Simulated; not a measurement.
# BaF2 (Frankdicksonite, Fm-3m): relaxing the cell for a phonon run

Wanted: the relaxed cell of BaF2 (Frankdicksonite, Fm-3m).

Calculated with an electronic-structure code; DFT LDA, scalar-relativistic, plane waves, PAW; PAW set soft_1.

### 1. The starting structure

Symmetry: Fm-3m, No. 225, cubic system. Conventional cell: a = 6.200 Å, b = 6.200 Å, c = 6.200 Å, α = 90.00°, β = 90.00°, γ = 90.00°. Nearest to Ba lie 8 F at 2.68 Å. Nearest to F lie 4 Ba at 2.68 Å. Farther neighbours and most contacts between anions are not listed.

### 2. Probe on a coarse mesh

First a cheap look: the gap decides the mesh and the occupations, the pressure tells how far the cell has to move.

Contents of input.yaml:

```yaml
crystal:
  lattice:
    - [0.0, 3.10005, 3.10005]
    - [3.10005, 0.0, 3.10005]
    - [3.10005, 3.10005, 0.0]
  atoms:
    - { symbol: Ba, position: [0.0, 0.0, 0.0] }
    - { symbol: F, position: [0.25, 0.25, 0.25] }
    - { symbol: F, position: [0.75, 0.75, 0.75] }
kpoints:
  mp_grid: { grid: [6, 6, 6] }
hamiltonian:
  xc: lda
  pseudopotentials: { kind: paw, paw: { folder: soft_1 }, xc_functional: pbe }
scf:
  occupations: { method: gaussian, width: 0.1 }
output:
  forces: true
  stress: true
  eigenvalues: true
```

Command:

```console
$ dft run input.yaml --threads 4 --pin off --max-ram 10240MiB --backend cpu --events-out ev --progress --plain --runs-dir out
```

Numbers of over 12 decimals in the logs are rounded to 6 here.

The log of the run:

```text
Engine: dft, x86_64-unknown-linux-gnu
Pseudopotentials: kind: paw
Pseudopotential: Ba, paw, valence charge 10, recommended cutoff 420 eV (normal), soft_1/Ba.paw
Pseudopotential: F, paw, valence charge 7, recommended cutoff 420 eV (normal), soft_1/F.paw
Functional definition: SPW92
  exchange = slater_x
  correlation = pw_c
Crystal: 3 atoms, lattice volume = 59.585 Å³
[...]
P = ⅓ Tr σ = -4.5788 GPa (-45.788 kbar)
--- Band table (eV; the first three rows and the last of 16) ---
  k-point 0: bands = [... 8 lower, 1.1856, 2.6081, 2.6081, 2.6081, 9.1633, 11.8933, 11.8933, 14.1153]
  k-point 1: bands = [... 8 lower, 1.4709, 2.4244, 2.5757, 2.5757, 9.7678, 11.8592, 11.8592, 13.7673]
  k-point 2: bands = [... 8 lower, 2.0327, 2.1516, 2.5344, 2.5344, 10.8829, 11.8463, 11.8463, 12.9097]
  k-point 15: bands = [... 8 lower, 2.3500, 2.3677, 2.3832, 2.5062, 9.9701, 12.0767, 12.7020, 13.2140]
[key lines of the parts left out:]
SCF converged after 7 iterations
Free energy (F): -7373.410280 eV
Fermi energy:    5.928309 eV
```

Run time: 6.2 s. Hardware: 4 threads of Intel Xeon Platinum 8488C (Sapphire Rapids), shared host; peak memory 0.43 GiB.

This step gave:

```
pressure           : -4.579 GPa
gap on the k-mesh  : 6.474 eV
volume per atom    : 19.86 Å³
direct gap on mesh : 6.555 eV
```

The coarse mesh shows a gap of 6.47 eV and a pressure of -4.6 GPa.

### 3. Bringing the structure to rest

The cell and atoms are relaxed, since residual forces and stress would shift the frequencies.

input.yaml, as its differences from that of step 2:

```diff
@@ -15,3 +15,3 @@
 scf:
-  occupations: { method: gaussian, width: 0.1 }
+  occupations: { method: gaussian, width: 0.02 }
 output:
@@ -20 +20,6 @@
   eigenvalues: true
+relax:
+  adjacent_minimum: "off"
+  f_tol: 0.005
+  max_steps: 80
+  cell: { stress_tol: 0.05 }
```

The log of the run:

```text
[...]
Crystal: 3 atoms, lattice volume = 59.585 Å³
Basis set: ecut = 420 eV, 1211 PW (Γ)
Bands: 16, of which v1, the nominal top of the filled ones, is band 12 counted from 1 (11 counted from 0)
Symmetry: 48 space group operations
[...]
k-points: 16 of 216
[...]
SCF iter   1: F=—  HF=-7376.995735 eV  |F-HF|=—  |Δ(HF+E_count)|=         —  Δρ=1.63e-1  dr2=1.37e1  ethr=3.10e-3  ⟨swp⟩=10.3  Hψ=2002  notcnv=0
[...]
SCF iter   7: F=-7373.410280 eV  HF=-7373.410280 eV  |F-HF|=3.64e-11  |Δ(HF+E_count)|=   1.40e-9  Δρ=4.69e-7  dr2=7.84e-11  ethr=5.98e-11  ⟨swp⟩=2.0  Hψ=841  notcnv=0
SCF 1 converged in 7 iterations: F = -7373.410280 eV  dr2 = 7.84e-11
[...]
relax step   1: F+E_penalty+E_count = -7373.41028035 eV  Δ(F+E_penalty+E_count) = +0.000e0 eV  max|allowed force component| = 9.252e-18 eV/Å  Δτ_max = 0.0000 Å  P = -4.579 GPa  Ω = 59.585 Å³  (7 SCF iters, dr2 threshold 1.00e-7 eV, accepted)
Crystal: 3 atoms, lattice volume = 51.289 Å³
Basis set: ecut = 420 eV, 965 PW (Γ)
[...]
iter 1 solved again at ethr=3.08e-4 eV; its pass at ethr=3.10e-3 eV (dr2=7.38e-2 eV) is discarded
[...]
SCF iter   6: F=-7373.415679 eV  HF=-7373.415679 eV  |F-HF|=6.09e-9  |Δ(HF+E_count)|=   1.37e-6  Δρ=4.66e-6  dr2=1.10e-8  ethr=1.25e-9  ⟨swp⟩=6.3  Hψ=1372  notcnv=0
SCF 2 converged in 6 iterations: F = -7373.415679 eV  dr2 = 1.10e-8
relax step   2: F+E_penalty+E_count = -7373.41567924 eV  Δ(F+E_penalty+E_count) = -5.399e-3 eV  max|allowed force component| = 4.318e-17 eV/Å  Δτ_max = 0.0000 Å  P = +6.686 GPa  Ω = 51.289 Å³  energy of the carried Pulay correction = +2.131e-2 eV  (6 SCF iters, dr2 threshold 3.00e-7 eV, rejected (line search))
Crystal: 3 atoms, lattice volume = 55.909 Å³
Basis set: ecut = 420 eV, 1067 PW (Γ)
[...]
SCF iter   7: F=-7373.482099 eV  HF=-7373.482099 eV  |F-HF|=6.37e-12  |Δ(HF+E_count)|=   2.84e-9  Δρ=1.90e-7  dr2=1.28e-11  ethr=1.00e-12  ⟨swp⟩=5.1  Hψ=1464  notcnv=0
SCF 3 converged in 7 iterations: F = -7373.482099 eV  dr2 = 1.28e-11
relax step   3: F+E_penalty+E_count = -7373.48209895 eV  Δ(F+E_penalty+E_count) = -7.182e-2 eV  max|allowed force component| = 2.853e-17 eV/Å  Δτ_max = 0.0000 Å  P = -0.670 GPa  Ω = 55.909 Å³  energy of the carried Pulay correction = +9.061e-3 eV  (7 SCF iters, accepted)
[...]
relax step   4: F+E_penalty+E_count = -7373.48467062 eV  Δ(F+E_penalty+E_count) = -2.572e-3 eV  max|allowed force component| = 4.318e-17 eV/Å  Δτ_max = 0.0000 Å  P = +0.087 GPa  Ω = 55.324 Å³  energy of the carried Pulay correction = +1.056e-2 eV  (5 SCF iters, dr2 threshold 3.00e-7 eV, accepted)
[...]
relax step   5: F+E_penalty+E_count = -7373.48452545 eV  Δ(F+E_penalty+E_count) = +1.452e-4 eV  max|allowed force component| = 5.705e-17 eV/Å  Δτ_max = 0.0000 Å  P = +0.003 GPa  Ω = 55.388 Å³  energy of the carried Pulay correction = +1.039e-2 eV  (4 SCF iters, dr2 threshold 1.88e-8 eV, accepted)
[...]
relax step   6: F+E_penalty+E_count = -7373.47774091 eV  Δ(F+E_penalty+E_count) = +6.785e-3 eV  max|allowed force component| = 3.701e-17 eV/Å  Δτ_max = 0.0000 Å  P = -0.255 GPa  Ω = 55.388 Å³  stress off target by 2.55e-1 GPa  SCF on the basis re-selected at this cell (its energy is not comparable with the rows above)  (6 SCF iters)
[...]
relax step   7: F+E_penalty+E_count = -7373.47835693 eV  Δ(F+E_penalty+E_count) = -6.160e-4 eV  max|allowed force component| = 4.472e-17 eV/Å  Δτ_max = 0.0000 Å  P = +0.003 GPa  Ω = 55.196 Å³  energy of the carried Pulay correction = +4.640e-4 eV  (4 SCF iters, dr2 threshold 1.63e-7 eV, accepted)
[...]
SCF iter   1: F=—  HF=-7373.477971 eV  |F-HF|=—  |Δ(HF+E_count)|=         —  Δρ=1.81e-5  dr2=8.92e-8  ethr=1.37e-6  ⟨swp⟩=2.6  Hψ=2304  notcnv=0
eigensolver tolerance schedule: the retry pair's looser diagonalisation over-reported the residual by 3675.89 of it (diagonalisation noise at an unbounded share of the residual, at the tolerance the schedule requests for it); recorded, not acted on — ethr = c·dr2/N_el stays at c = 1.0e-1
[...]
SCF iter   2: F=—  HF=-7373.477972 eV  |F-HF|=—  |Δ(HF+E_count)|=   5.47e-7  Δρ=8.80e-6  dr2=2.46e-8  ethr=3.72e-10  ⟨swp⟩=2.7  Hψ=482  notcnv=0
[...]
SCF iter   5: F=-7373.477972 eV  HF=-7373.477972 eV  |F-HF|=9.09e-13  |Δ(HF+E_count)|=  6.91e-11  Δρ=1.48e-7  dr2=6.03e-12  ethr=1.00e-12  ⟨swp⟩=4.1  Hψ=1279  notcnv=0
SCF 8 converged in 5 iterations: F = -7373.477972 eV  dr2 = 6.03e-12
relax step   8: F+E_penalty+E_count = -7373.47797204 eV  Δ(F+E_penalty+E_count) = +3.849e-4 eV  max|allowed force component| = 3.392e-17 eV/Å  Δτ_max = 0.0000 Å  P = -0.007 GPa  Ω = 55.196 Å³  stress off target by 7.20e-3 GPa  SCF on the basis re-selected at this cell (its energy is not comparable with the rows above)  (5 SCF iters)
[...]
SCF converged after 5 iterations
Free energy (F): -7373.477972 eV
[...]
Internal energy: -7373.477972 eV  (E = F + TS)
E sigma→0 (E₀):  -7373.477972 eV
Fermi energy:    6.832929 eV
[...]
--- Stress (GPa, compression-positive) ---
       -0.007200      -0.000000      -0.000000
       -0.000000      -0.007200       0.000000
       -0.000000      -0.000000      -0.007200
  P = ⅓ Tr σ = -0.0072 GPa (-0.072 kbar)
--- Band table (eV; the first three rows and the last of 16) ---
  k-point 0: bands = [... 8 lower, 1.6760, 3.3046, 3.3046, 3.3046, 10.2350, 12.9161, 12.9161, 15.4888]
  k-point 1: bands = [... 8 lower, 2.0246, 3.1057, 3.2779, 3.2779, 10.8725, 12.8850, 12.8850, 15.1046]
  k-point 2: bands = [... 8 lower, 2.6805, 2.8394, 3.2632, 3.2632, 11.9906, 12.8859, 12.8859, 14.1019]
  k-point 15: bands = [... 8 lower, 3.0190, 3.0279, 3.1355, 3.1521, 10.8343, 13.2568, 13.8237, 14.4883]
--- Relaxed structure (6 steps of the walk, 5 accepted, 2 SCFs on fresh bases) ---
  F+E_penalty+E_count = -7373.47797204 eV   max|allowed force component| = 3.392e-17 eV/Å   (the final SCF, on the basis selected at the relaxed cell)
  cell:  # Å, volume = 55.1957 Å³
    - [0, 3.021981, 3.021981]
    - [3.021981, 0, 3.021981]
    - [3.021981, 3.021981, 0]
  atoms:
    - { symbol: Ba, position: [0, 0, 0] }
    - { symbol: F, position: [0.25, 0.25, 0.25] }
    - { symbol: F, position: [0.75, 0.75, 0.75] }
```

The job ended after 3.2 s (4 threads; peak memory 0.41 GiB).

Relaxation path:

```tsv
step	energy less that of the first step (eV)	largest force component (eV/Å)	pressure (GPa)	volume (Å³)
1	0.0000	0.0000	-4.58	59.58
2	-0.0054	0.0000	6.69	51.29
3	-0.0718	0.0000	-0.67	55.91
4	-0.0744	0.0000	0.09	55.32
5	-0.0742	0.0000	0.00	55.39
6*	-0.0675	0.0000	-0.26	55.39
7	-0.0681	0.0000	0.00	55.20
8*	-0.0677	0.0000	-0.01	55.20
```

Relaxation steps marked * repeat the geometry before them on a plane-wave basis chosen anew for their cell, so energy and pressure can jump there. Relaxation step 2 was tried and not accepted.

The run keeps the 48 symmetry operations that it works with, so distortions that break them were not tested.

```tsv
conventional cell, symmetrised	before	after	change
a (Å)	6.200	6.044	-2.5 %
b (Å)	6.200	6.044	-2.5 %
c (Å)	6.200	6.044	-2.5 %
volume (Å³/atom)	19.86	18.40	-7.4 %
```

The relaxed structure:

```cif
data_structure
_symmetry_space_group_name_H-M 'P 1'
_symmetry_Int_Tables_number 1
_cell_length_a 4.2737
_cell_length_b 4.2737
_cell_length_c 4.2737
_cell_angle_alpha 60.000
_cell_angle_beta 60.000
_cell_angle_gamma 60.000
_cell_volume 55.20
loop_
_atom_site_label
_atom_site_type_symbol
_atom_site_fract_x
_atom_site_fract_y
_atom_site_fract_z
_atom_site_occupancy
Ba1 Ba 0.00000 0.00000 0.00000 1
F2 F 0.25000 0.25000 0.25000 1
F3 F 0.75000 0.75000 0.75000 1
```

Numbers from this step:

```yaml
pressure: -0.007200 GPa
gap_on_the_k_mesh: 6.804 eV
volume_per_atom: 18.40 Å³
direct_gap_on_mesh: 6.930 eV
```

In this step the volume went from 19.86 to 18.40 Å³/atom.

### 4. Tight relaxation

Phonons need a cell at rest on their own settings, so the relaxation is repeated with tight tolerances on forces and stress on the k mesh and occupations of the first response run.

input.yaml, the sections that differ from step 3:

```yaml
crystal:
  lattice:
    - [0.0, 3.0219807682, 3.0219807682]
    - [3.0219807682, 0.0, 3.0219807682]
    - [3.0219807682, 3.0219807682, 0.0]
  atoms:
    - { symbol: Ba, position: [0.0, 0.0, 0.0] }
    - { symbol: F, position: [0.25, 0.25, 0.25] }
    - { symbol: F, position: [0.75, 0.75, 0.75] }
kpoints:
  mp_grid: { grid: [8, 8, 8] }
scf:
  occupations: { method: fixed }
relax:
  adjacent_minimum: "off"
  f_tol: 0.001
  max_steps: 60
  cell: { stress_tol: 0.01 }
# hamiltonian, output: as in step 3
```

The log of the run:

```text
[...]
Crystal: 3 atoms, lattice volume = 55.196 Å³
Basis set: ecut = 420 eV, 1067 PW (Γ)
Bands: 16, of which v1, the nominal top of the filled ones, is band 12 counted from 1 (11 counted from 0)
[... 1 set-up line as in the run before ...]
[...]
k-points: 29 of 512
[...]
--- Relaxed structure (1 steps of the walk, 1 accepted, 1 SCFs on fresh bases) ---
[...]
cell:  # Å, volume = 55.1957 Å³
    - [0.0, 3.0219807682, 3.0219807682]
    - [3.0219807682, 0.0, 3.0219807682]
    - [3.0219807682, 3.0219807682, 0.0]
  atoms:
    - { symbol: Ba, position: [0.0, 0.0, 0.0] }
    - { symbol: F, position: [0.250000, 0.250000, 0.250000] }
    - { symbol: F, position: [0.75, 0.75, 0.75] }
[key lines of the parts left out:]
SCF converged after 6 iterations
Free energy (F): -7373.477775 eV
Fermi energy:    3.471493 eV
P = ⅓ Tr σ = -0.0084 GPa (-0.084 kbar)
```

The job ended after 1.2 s (4 threads; peak memory 0.39 GiB).

Little changed from the start: no atom moved by 0.005 Å and no cell edge by 0.1 %.

This step gave:

```
pressure          : -0.008364 GPa
gap on the k-mesh : 6.763 eV
```

The forces vanish by symmetry and the pressure is -0.008 GPa, within the tolerances set. The cell now holds 18.40 Å³/atom.

### 5. Outcome

```json
{
  "space group after relaxation (within 0.01 Å)": "Fm-3m",
  "lattice constant a": "6.044 Å",
  "lattice constant b": "6.044 Å",
  "lattice constant c": "6.044 Å",
  "volume per atom": "18.4 Å³",
  "gap on the k-mesh": "6.76 eV"
}
```

In words: The forces vanish by symmetry and the pressure is -0.008 GPa, within the tolerances set. The cell now holds 18.40 Å³/atom. The relaxation keeps the symmetry of its start, so it says nothing on stability against lower symmetry. Spin-orbit coupling is left out, which can matter for the heavy elements here. The PAW files were made for PBE and serve the other functionals too.

[Logs are printed without paths, hosts, clocks, repeated set-up lines and the standing remarks that a program may print on its own settings, such as how far it seeks lower states.]

[Hosts, paths, dates, database ids (printed as entryN), source tags and the programs' standing remarks are cut or masked in the printed files.]
